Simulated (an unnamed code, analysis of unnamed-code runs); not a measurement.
# Au_Si in Si (Fd-3m), charge +1

How does the lattice of Si (Fd-3m) respond to Au_Si at charge +1, and which states lie at the filling edge? The model is a cell of 64 host atoms with 1 Si taken out and 1 Au put in.

Method: plane-wave PAW DFT, PBE; relaxation and single points of a defect supercell at fixed charge in a uniform background, in the unnamed code.

## (1) The starting structure

The cell holds 64 atoms: 63 Si and 1 Au. Cell: a = 10.940 Å, b = 10.940 Å, c = 10.940 Å, α = 90.0°, β = 90.0°, γ = 90.0°. It derives from Si (space group Fd-3m). Nearest the centre at fractional (0.500, 0.500, 0.500): Au57 at 0.00 Å, Si16 at 2.37 Å, Si38 at 2.37 Å, Si23 at 2.37 Å, Si61 at 2.37 Å, Si28 at 3.87 Å, Si19 at 3.87 Å, Si12 at 3.87 Å. The cell carries charge +1.

Screening for the image-charge correction: ε∞ = 12.98, ε0 = 12.98, from a response run on this crystal (DFPT, PBE) at that run's own cell.

The cell's shortest repeat is 10.9 Å.

## (2) Geometry, PBE

Each atom starts 0.05 Å or so off its site in a random direction: a symmetric start keeps its symmetry, and would miss off-centre moves and Jahn–Teller distortions. Forces are taken at the zone centre alone. The cell holds 1 electron fewer than the neutral one, with a uniform background that keeps it neutral on the whole.

Input file qp1.relax_smeared/input.yaml:

```yaml
crystal:
  lattice:
    - [10.93964194, 0.0, 0.0]
    - [0.0, 10.93964194, 0.0]
    - [0.0, 0.0, 10.93964194]
  atoms:
    - { symbol: Si, position: [0.0, 0.0, 0.0] }
    - { symbol: Si, position: [0.0, 0.25, 0.25] }
    - { symbol: Si, position: [0.25, 0.0, 0.25] }
    - { symbol: Si, position: [0.25, 0.25, 0.0] }
    - { symbol: Si, position: [0.125, 0.125, 0.125] }
    - { symbol: Si, position: [0.125, 0.375, 0.375] }
    - { symbol: Si, position: [0.375, 0.125, 0.375] }
    - { symbol: Si, position: [0.375, 0.375, 0.125] }
    - { symbol: Si, position: [0.0, 0.0, 0.5] }
    - { symbol: Si, position: [0.0, 0.25, 0.75] }
    - { symbol: Si, position: [0.25, 0.0, 0.75] }
    - { symbol: Si, position: [0.25, 0.25, 0.5] }
    - { symbol: Si, position: [0.125, 0.125, 0.625] }
    - { symbol: Si, position: [0.125, 0.375, 0.875] }
    - { symbol: Si, position: [0.375, 0.125, 0.875] }
    - { symbol: Si, position: [0.375, 0.375, 0.625] }
    - { symbol: Si, position: [0.0, 0.5, 0.0] }
    - { symbol: Si, position: [0.0, 0.75, 0.25] }
    - { symbol: Si, position: [0.25, 0.5, 0.25] }
    - { symbol: Si, position: [0.25, 0.75, 0.0] }
    - { symbol: Si, position: [0.125, 0.625, 0.125] }
    - { symbol: Si, position: [0.125, 0.875, 0.375] }
    - { symbol: Si, position: [0.375, 0.625, 0.375] }
    - { symbol: Si, position: [0.375, 0.875, 0.125] }
    - { symbol: Si, position: [0.0, 0.5, 0.5] }
    - { symbol: Si, position: [0.0, 0.75, 0.75] }
    - { symbol: Si, position: [0.25, 0.5, 0.75] }
    - { symbol: Si, position: [0.25, 0.75, 0.5] }
    - { symbol: Si, position: [0.125, 0.625, 0.625] }
    - { symbol: Si, position: [0.125, 0.875, 0.875] }
    - { symbol: Si, position: [0.375, 0.625, 0.875] }
    - { symbol: Si, position: [0.375, 0.875, 0.625] }
    - { symbol: Si, position: [0.5, 0.0, 0.0] }
    - { symbol: Si, position: [0.5, 0.25, 0.25] }
    - { symbol: Si, position: [0.75, 0.0, 0.25] }
    - { symbol: Si, position: [0.75, 0.25, 0.0] }
    - { symbol: Si, position: [0.625, 0.125, 0.125] }
    - { symbol: Si, position: [0.625, 0.375, 0.375] }
    - { symbol: Si, position: [0.875, 0.125, 0.375] }
    - { symbol: Si, position: [0.875, 0.375, 0.125] }
    - { symbol: Si, position: [0.5, 0.0, 0.5] }
    - { symbol: Si, position: [0.5, 0.25, 0.75] }
    - { symbol: Si, position: [0.75, 0.0, 0.75] }
    - { symbol: Si, position: [0.75, 0.25, 0.5] }
    - { symbol: Si, position: [0.625, 0.125, 0.625] }
    - { symbol: Si, position: [0.625, 0.375, 0.875] }
    - { symbol: Si, position: [0.875, 0.125, 0.875] }
    - { symbol: Si, position: [0.875, 0.375, 0.625] }
    - { symbol: Si, position: [0.5, 0.5, 0.0] }
    - { symbol: Si, position: [0.5, 0.75, 0.25] }
    - { symbol: Si, position: [0.75, 0.5, 0.25] }
    - { symbol: Si, position: [0.75, 0.75, 0.0] }
    - { symbol: Si, position: [0.625, 0.625, 0.125] }
    - { symbol: Si, position: [0.625, 0.875, 0.375] }
    - { symbol: Si, position: [0.875, 0.625, 0.375] }
    - { symbol: Si, position: [0.875, 0.875, 0.125] }
    - { symbol: Au, position: [0.5, 0.5, 0.5] }
    - { symbol: Si, position: [0.5, 0.75, 0.75] }
    - { symbol: Si, position: [0.75, 0.5, 0.75] }
    - { symbol: Si, position: [0.75, 0.75, 0.5] }
    - { symbol: Si, position: [0.625, 0.625, 0.625] }
    - { symbol: Si, position: [0.625, 0.875, 0.875] }
    - { symbol: Si, position: [0.875, 0.625, 0.875] }
    - { symbol: Si, position: [0.875, 0.875, 0.625] }
  host:
    repeats: [2, 2, 2]
    atoms:
      - { symbol: Si, position: [0.0, 0.0, 0.0] }
      - { symbol: Si, position: [0.0, 0.5, 0.5] }
      # ... 6 more atoms of the perfect host
total_charge: 1
basis:
  ecutwfc: 420
  xc_grid: 2
hamiltonian:
  xc: pbe
kpoints:
  mp_grid: { grid: [1, 1, 1] }
scf:
  occupations: { method: fermi_dirac, width: 0.01 }
  max_iter: 80
output:
  forces: true
  charged_corrections:
    epsilon: 12.98
    static_epsilon: 12.98
    defect_position: [0.5, 0.5, 0.5]
relax:
  f_tol: 0.01
  max_steps: 80
  random_displacement: { amplitude: 0.05, seed: 5713 }
checkpoint:
  write: "../qp1.relax_smeared.run"
  compress: false
  write_wavefunctions: true
  write_every: 100000
```

Launch:

```bash
$ dft run input.yaml --threads 4 --pin off --max-ram 8478MiB --backend cpu --events-out ev --progress --plain --runs-dir out
```

Numbers of over 12 decimals in the logs are rounded to 6 here.

Output:

```text
[... repeated set-up lines and file paths are left out, and long positions are rounded to six places ...]
Engine: dft, aarch64-unknown-linux-gnu
Pseudopotentials: kind: paw
Pseudopotential: Si, paw, valence charge 4, recommended cutoff 420 eV (normal), Si.paw
Pseudopotential: Au, paw, valence charge 19, recommended cutoff 420 eV (normal), Au.paw
Functional definition: PBE
  parameter kappa = 0.804
  parameter beta = 0.066725
  exchange = pbe_x(kappa = kappa, mu = beta*pi^2/3)
  correlation = pbe_c(beta = beta)
Crystal: 64 atoms, lattice volume = 1309.210 Å³
Basis set: ecut = 420 eV, 25677 PW (Γ), exchange–correlation on 150×150×150 points (8 copies of the dense FFT grid, shifted against one another)
Bands: 199, of which v1, the nominal top of the filled ones, is band 135 counted from 1 (134 counted from 0)
Symmetry: 1 space group operations
k-points: 1
Non-local potential: Si, projectors of the file, l = 0: 2, l = 1: 2, l = 2: 2
Non-local potential: Au, projectors of the file, l = 0: 3, l = 1: 2, l = 2: 2, l = 3: 1
PAW form: soft (Blöchl's): semilocal exchange-correlation on the pseudo side does not see the compensation charge
PAW one-centre angular grid: Si, 110 points (default); XC on 64 Gauss nodes
PAW one-centre angular grid: Au, 590 points (default); XC on 64 Gauss nodes
Initial density: superposition of atomic densities (neutral atoms scaled as one to the charged cell's electrons: chi_scale 0, normalization atom), corrected by the library's trained network
Initial wavefunctions: pseudopotential atomic-orbital guess
Functional: x = pbe(κ = 0.804, μ = 0.219515), c = pbe(β = 0.066725)
SCF iter   1: F=—  HF=-53203.567052 eV  |F-HF|=—  |Δ(HF+E_count)|=         —  Δρ=4.82e-3  dr2=9.49e-1  ethr=1.77e-3  ⟨swp⟩=6.0  Hψ=909  notcnv=0  defer=44
preconditioner: auto → Resta (q_TF=auto, 2.097 Å⁻¹)  ε∞=5.4  [insulator: Δε(μ)=0.033 eV  Ē_g=7.876 eV  σ=0.010 eV  W_gap=0.68  n_scr=202 (ndim 8)  ℏωp=16.6 eV  f_vac=0.000  D(μ)=53.93/eV (n_scr^D=460)  ε∞_Penn≈5.4]
SCF iter   2: F=—  HF=-53203.450724 eV  |F-HF|=—  |Δ(HF+E_count)|=   1.16e-1  Δρ=2.37e-3  dr2=1.56e-1  ethr=3.52e-4  ⟨swp⟩=2.0  Hψ=321  notcnv=0  defer=49
SCF iter   3: F=—  HF=-53203.439250 eV  |F-HF|=—  |Δ(HF+E_count)|=   1.15e-2  Δρ=1.47e-3  dr2=6.82e-2  ethr=5.77e-5  ⟨swp⟩=2.0  Hψ=145  notcnv=0  defer=56
SCF iter   4: F=—  HF=-53203.432766 eV  |F-HF|=—  |Δ(HF+E_count)|=   6.48e-3  Δρ=5.98e-4  dr2=1.14e-2  ethr=2.53e-5  ⟨swp⟩=2.0  Hψ=150  notcnv=0  defer=56
SCF iter   5: F=—  HF=-53203.432078 eV  |F-HF|=—  |Δ(HF+E_count)|=   6.89e-4  Δρ=2.20e-4  dr2=1.75e-3  ethr=4.23e-6  ⟨swp⟩=3.0  Hψ=281  notcnv=0  defer=56
SCF iter   6: F=—  HF=-53203.431519 eV  |F-HF|=—  |Δ(HF+E_count)|=   5.58e-4  Δρ=1.14e-4  dr2=3.61e-4  ethr=6.50e-7  ⟨swp⟩=2.0  Hψ=276  notcnv=0  defer=56
SCF iter   7: F=—  HF=-53203.431594 eV  |F-HF|=—  |Δ(HF+E_count)|=   7.53e-5  Δρ=3.45e-5  dr2=4.14e-5  ethr=1.34e-7  ⟨swp⟩=2.0  Hψ=231  notcnv=0  defer=56
SCF iter   8: F=—  HF=-53203.431600 eV  |F-HF|=—  |Δ(HF+E_count)|=   5.53e-6  Δρ=2.41e-5  dr2=1.49e-5  ethr=1.53e-8  ⟨swp⟩=2.0  Hψ=229  notcnv=0  defer=56
SCF iter   9: F=-53203.431598 eV  HF=-53203.431599 eV  |F-HF|=9.86e-7  |Δ(HF+E_count)|=   1.14e-6  Δρ=5.91e-6  dr2=2.09e-6  ethr=9.26e-10  ⟨swp⟩=3.0  Hψ=593  notcnv=0
SCF 1 converged in 9 iterations: F = -53203.431598 eV  dr2 = 2.09e-6
  greatest PAW one-centre occupation: 1.000 electrons in one spin orbital (limit 2), on the Au atom at site 56 (counted from 0), in its partial waves of l = 0
relax step   1: F+E_penalty+E_count = -53203.43159789 eV  Δ(F+E_penalty+E_count) = +0.000e0 eV  max|allowed force component| = 1.083e0 eV/Å  Δτ_max = 0.0000 Å  (9 SCF iters, dr2 threshold 2.50e-6 eV, accepted)
[... the SCF cycles and remarks between the steps are left out from here to the last step ...]
relax step   2: F+E_penalty+E_count = -53204.36069787 eV  Δ(F+E_penalty+E_count) = -9.291e-1 eV  max|allowed force component| = 3.516e-1 eV/Å  Δτ_max = 0.0937 Å  (7 SCF iters, dr2 threshold 7.33e-5 eV, accepted)
relax step   3: F+E_penalty+E_count = -53204.46572327 eV  Δ(F+E_penalty+E_count) = -1.050e-1 eV  max|allowed force component| = 4.655e-1 eV/Å  Δτ_max = 0.2000 Å  (7 SCF iters, dr2 threshold 7.73e-6 eV, accepted)
relax step   4: F+E_penalty+E_count = -53204.54870143 eV  Δ(F+E_penalty+E_count) = -8.298e-2 eV  max|allowed force component| = 1.869e-1 eV/Å  Δτ_max = 0.1007 Å  (5 SCF iters, dr2 threshold 2.28e-5 eV, accepted)
relax step   5: F+E_penalty+E_count = -53204.52467780 eV  Δ(F+E_penalty+E_count) = +2.402e-2 eV  max|allowed force component| = 2.880e-1 eV/Å  Δτ_max = 0.1045 Å  (6 SCF iters, dr2 threshold 5.62e-6 eV, rejected (line search))
relax step   6: F+E_penalty+E_count = -53204.56761737 eV  Δ(F+E_penalty+E_count) = -1.892e-2 eV  max|allowed force component| = 2.897e-2 eV/Å  Δτ_max = 0.0479 Å  (8 SCF iters, accepted)
relax step   7: F+E_penalty+E_count = -53204.56792417 eV  Δ(F+E_penalty+E_count) = -3.068e-4 eV  max|allowed force component| = 1.694e-2 eV/Å  Δτ_max = 0.0043 Å  (5 SCF iters, accepted)
SCF iter   1: F=—  HF=-53204.569288 eV  |F-HF|=—  |Δ(HF+E_count)|=         —  Δρ=3.51e-4  dr2=2.05e-3  ethr=4.57e-6  ⟨swp⟩=6.0  Hψ=535  notcnv=0  defer=56
SCF iter   2: F=—  HF=-53204.568775 eV  |F-HF|=—  |Δ(HF+E_count)|=   5.13e-4  Δρ=1.53e-4  dr2=2.48e-4  ethr=7.58e-7  ⟨swp⟩=2.0  Hψ=362  notcnv=0  defer=56
SCF iter   3: F=—  HF=-53204.568655 eV  |F-HF|=—  |Δ(HF+E_count)|=   1.20e-4  Δρ=3.38e-5  dr2=8.37e-6  ethr=9.20e-8  ⟨swp⟩=2.0  Hψ=277  notcnv=0  defer=56
SCF iter   4: F=—  HF=-53204.568014 eV  |F-HF|=—  |Δ(HF+E_count)|=   6.41e-4  Δρ=4.83e-6  dr2=8.01e-7  ethr=3.10e-9  ⟨swp⟩=2.0  Hψ=276  notcnv=0  defer=56
SCF iter   5: F=—  HF=-53204.568014 eV  |F-HF|=—  |Δ(HF+E_count)|=   1.68e-8  Δρ=2.45e-6  dr2=1.90e-7  ethr=3.70e-11  ⟨swp⟩=6.0  Hψ=657  notcnv=0
SCF iter   6: F=-53204.568014 eV  HF=-53204.568014 eV  |F-HF|=1.86e-9  |Δ(HF+E_count)|=   7.43e-9  Δρ=8.19e-7  dr2=1.18e-8  ethr=3.70e-11  ⟨swp⟩=5.0  Hψ=560  notcnv=0
SCF 8 converged in 6 iterations: F = -53204.568014 eV  dr2 = 1.18e-8
relax step   8: F+E_penalty+E_count = -53204.56801393 eV  Δ(F+E_penalty+E_count) = -8.976e-5 eV  max|allowed force component| = 9.212e-3 eV/Å  Δτ_max = 0.0087 Å  (6 SCF iters, accepted)
NSCF: frozen V_eff on 1 k-points
the band table was solved once a step of the walk had ended and its energy, with any forces and stress, was formed, with the checks that follow a solve (1057 applications of the Hamiltonian). They found nothing against the state; [...]
SCF converged after 6 iterations
Free energy (F): -53204.568014 eV
Harris-Foulkes:  -53204.568014 eV  (|F-HF|=1.86e-9)
Internal energy: -53204.568014 eV  (E = F + TS)
E sigma→0 (E₀):  -53204.568014 eV
Entropy (-TS):   -0.000000 eV (-0.000 meV/atom)
Fermi energy:    6.704495 eV
--- Per-component energies (eV) ---
  E_band       = -195.153905
  E_kinetic    = 3132.402752
  E_local      = -6204.693529  (includes V_loc(G=0)·N_el)
  E_nonlocal   = 1694.359074
  E_hartree    = 2449.159147
  E_xc         = -3688.624356
  E_vxc        = -3199.360826  (∫ρ·V_xc dr)
  E_paw        = -42010.931297  (= ΣΔE_a)
  E_vpaw       = -516.176066  (= ΣTr[D̂ρ^β])
  E_aug_tail   = 0.001863  (compensation charges beyond the density's cutoff)
  E_ewald      = -8576.241669
  E_smearing   = -0.000000  (= −TS)
  E_closure    = -0.000000  (closes the sum)
  E_deformation_potential = 12.437741  (in the stress; not in F)
  Σ components = -53204.568014   (vs F -53204.568014, Δ=0.00e0)
--- Forces (eV/Å), atoms counted from 1 ---
  atom   1  Si     0.00019989    -0.00014388     0.00055121
  atom   2  Si     0.00112965    -0.00023174    -0.00048957
  [... 9 atoms left out ...]
  atom  12  Si    -0.00142153    -0.00186040    -0.00921231
  [... 3 atoms left out ...]
  atom  16  Si    -0.00003622     0.00119504     0.00146207
  [... 2 atoms left out ...]
  atom  19  Si     0.00004927    -0.00012044    -0.00010358
  [... 3 atoms left out ...]
  atom  23  Si    -0.00327675    -0.00373908     0.00268194
  [... 4 atoms left out ...]
  atom  28  Si    -0.00242067    -0.00088477     0.00318065
  [... 9 atoms left out ...]
  atom  38  Si    -0.00501724    -0.00425105     0.00424024
  [... 3 atoms left out ...]
  atom  42  Si     0.00795896    -0.00302277     0.00211529
  [... 1 atom left out ...]
  atom  44  Si    -0.00318213    -0.00103576    -0.00376192
  [... 12 atoms left out ...]
  atom  57  Au    -0.00274250    -0.00204313    -0.00234376
  [... 3 atoms left out ...]
  atom  61  Si    -0.00360852    -0.00064953    -0.00190821
  [... 3 atoms left out ...]
  max |Σ_I F_I| component: 3.13e-5 eV/Å
--- Charged-cell corrections in eV (Makov–Payne, q = +1.000 e, ε = 12.980) ---
  F (periodic)     = -53204.568014  (uncorrected; the corrections below are reported, never added to it)
  E_corr1          = +0.143863  (monopole, q²α_M/2εL)
  F Makov-Payne    = -53204.424151  (F + E_corr1; no measured alignment; for a localised charge, not one spread in a band: unchecked)
  no potential alignment in this run, which stands beside a crystal: run the host's input off dft write-host-input, and read the two finished runs by dft place-levels (neither reads a slab, a wire or a sheet, whose cell leaves a vacuum)
--- Band table (eV) ---
  k-point 0: bands = ["-100.2506", "-51.6831", "-51.6378", "-51.6376", [... 191 left out ...] "10.9184", "10.9185", "10.9313", "10.9410"]
--- Relaxed structure (8 steps of the walk, 7 accepted, 0 SCFs on fresh bases) ---
  F+E_penalty+E_count = -53204.56801393 eV   max|allowed force component| = 9.212e-3 eV/Å
  atoms:
    - { symbol: Si, position: [0.000270, 0.000125, -0.000743] }
    - { symbol: Si, position: [0.001781, 0.250163, 0.251592] }
    [... 9 atoms left out ...]
    - { symbol: Si, position: [0.256125, 0.255981, 0.500726] }
    [... 3 atoms left out ...]
    - { symbol: Si, position: [0.377595, 0.377426, 0.638678] }
    [... 2 atoms left out ...]
    - { symbol: Si, position: [0.248297, 0.498574, 0.243709] }
    [... 3 atoms left out ...]
    - { symbol: Si, position: [0.377597, 0.622898, 0.359770] }
    [... 4 atoms left out ...]
    - { symbol: Si, position: [0.256144, 0.744336, 0.497826] }
    [... 9 atoms left out ...]
    - { symbol: Si, position: [0.623129, 0.377388, 0.359698] }
    [... 3 atoms left out ...]
    - { symbol: Si, position: [0.501733, 0.248152, 0.754817] }
    [... 1 atom left out ...]
    - { symbol: Si, position: [0.744522, 0.255968, 0.497889] }
    [... 12 atoms left out ...]
    - { symbol: Au, position: [0.500498, 0.500252, 0.499316] }
    [... 3 atoms left out ...]
    - { symbol: Si, position: [0.623216, 0.623026, 0.638926] }
    [... 3 atoms left out ...]
```

The job ended after 52 s (4 threads of Arm Neoverse V2, shared host; peak memory 1.2 GiB; 3 min of CPU time).

Step by step:

```tsv
step	energy less that of the first step (eV)	largest force component (eV/Å)
1	0.0000	1.0832
2	-0.9291	0.3516
3	-1.0341	0.4655
4	-1.1171	0.1869
5	-1.0931	0.2880
6	-1.1360	0.0290
7	-1.1363	0.0169
8	-1.1364	0.0092
```

Relaxation step 5 was tried and not accepted.

The atoms that moved most (Å, from the sites as typed, ahead of the random displacement, the mean shift of all atoms taken out):

```tsv
atom	dx	dy	dz	length
Si61	-0.023	-0.023	0.160	0.164
Si38	-0.024	0.025	-0.159	0.163
Si23	0.025	-0.024	-0.159	0.162
Si16	0.025	0.025	0.158	0.162
Si12	0.064	0.064	0.016	0.092
Si28	0.064	-0.063	-0.016	0.092
Si44	-0.063	0.064	-0.015	0.091
Si60	-0.063	-0.063	0.014	0.090
```

The largest force component ends at 0.0092 eV/Å, within the tolerance of 0.01 eV/Å. The energy fell by 1.14 eV, counted from the randomly displaced start.

Neighbours of Au57 at the end:

```tsv
atom	distance (Å)
Si16	2.437
Si23	2.437
Si61	2.437
Si38	2.437
Si60	3.776
Si44	3.777
Si28	3.778
Si12	3.780
```

(Continued in part 2 of 2.)

[Logs are printed without paths, hosts, clocks, repeated set-up lines and the standing remarks that a program may print on its own settings, such as how far it seeks lower states.]

[Hosts, paths, dates, database ids (printed as entryN), source tags and the programs' standing remarks are cut or masked in the printed files.]

[A defect's name tells the site on which it was built; relaxed atoms can leave that site.]

[For some hosts the program warned that the k-mesh of the response run may be too coarse for force constants and the static dielectric constant; such warnings are not shown here.]
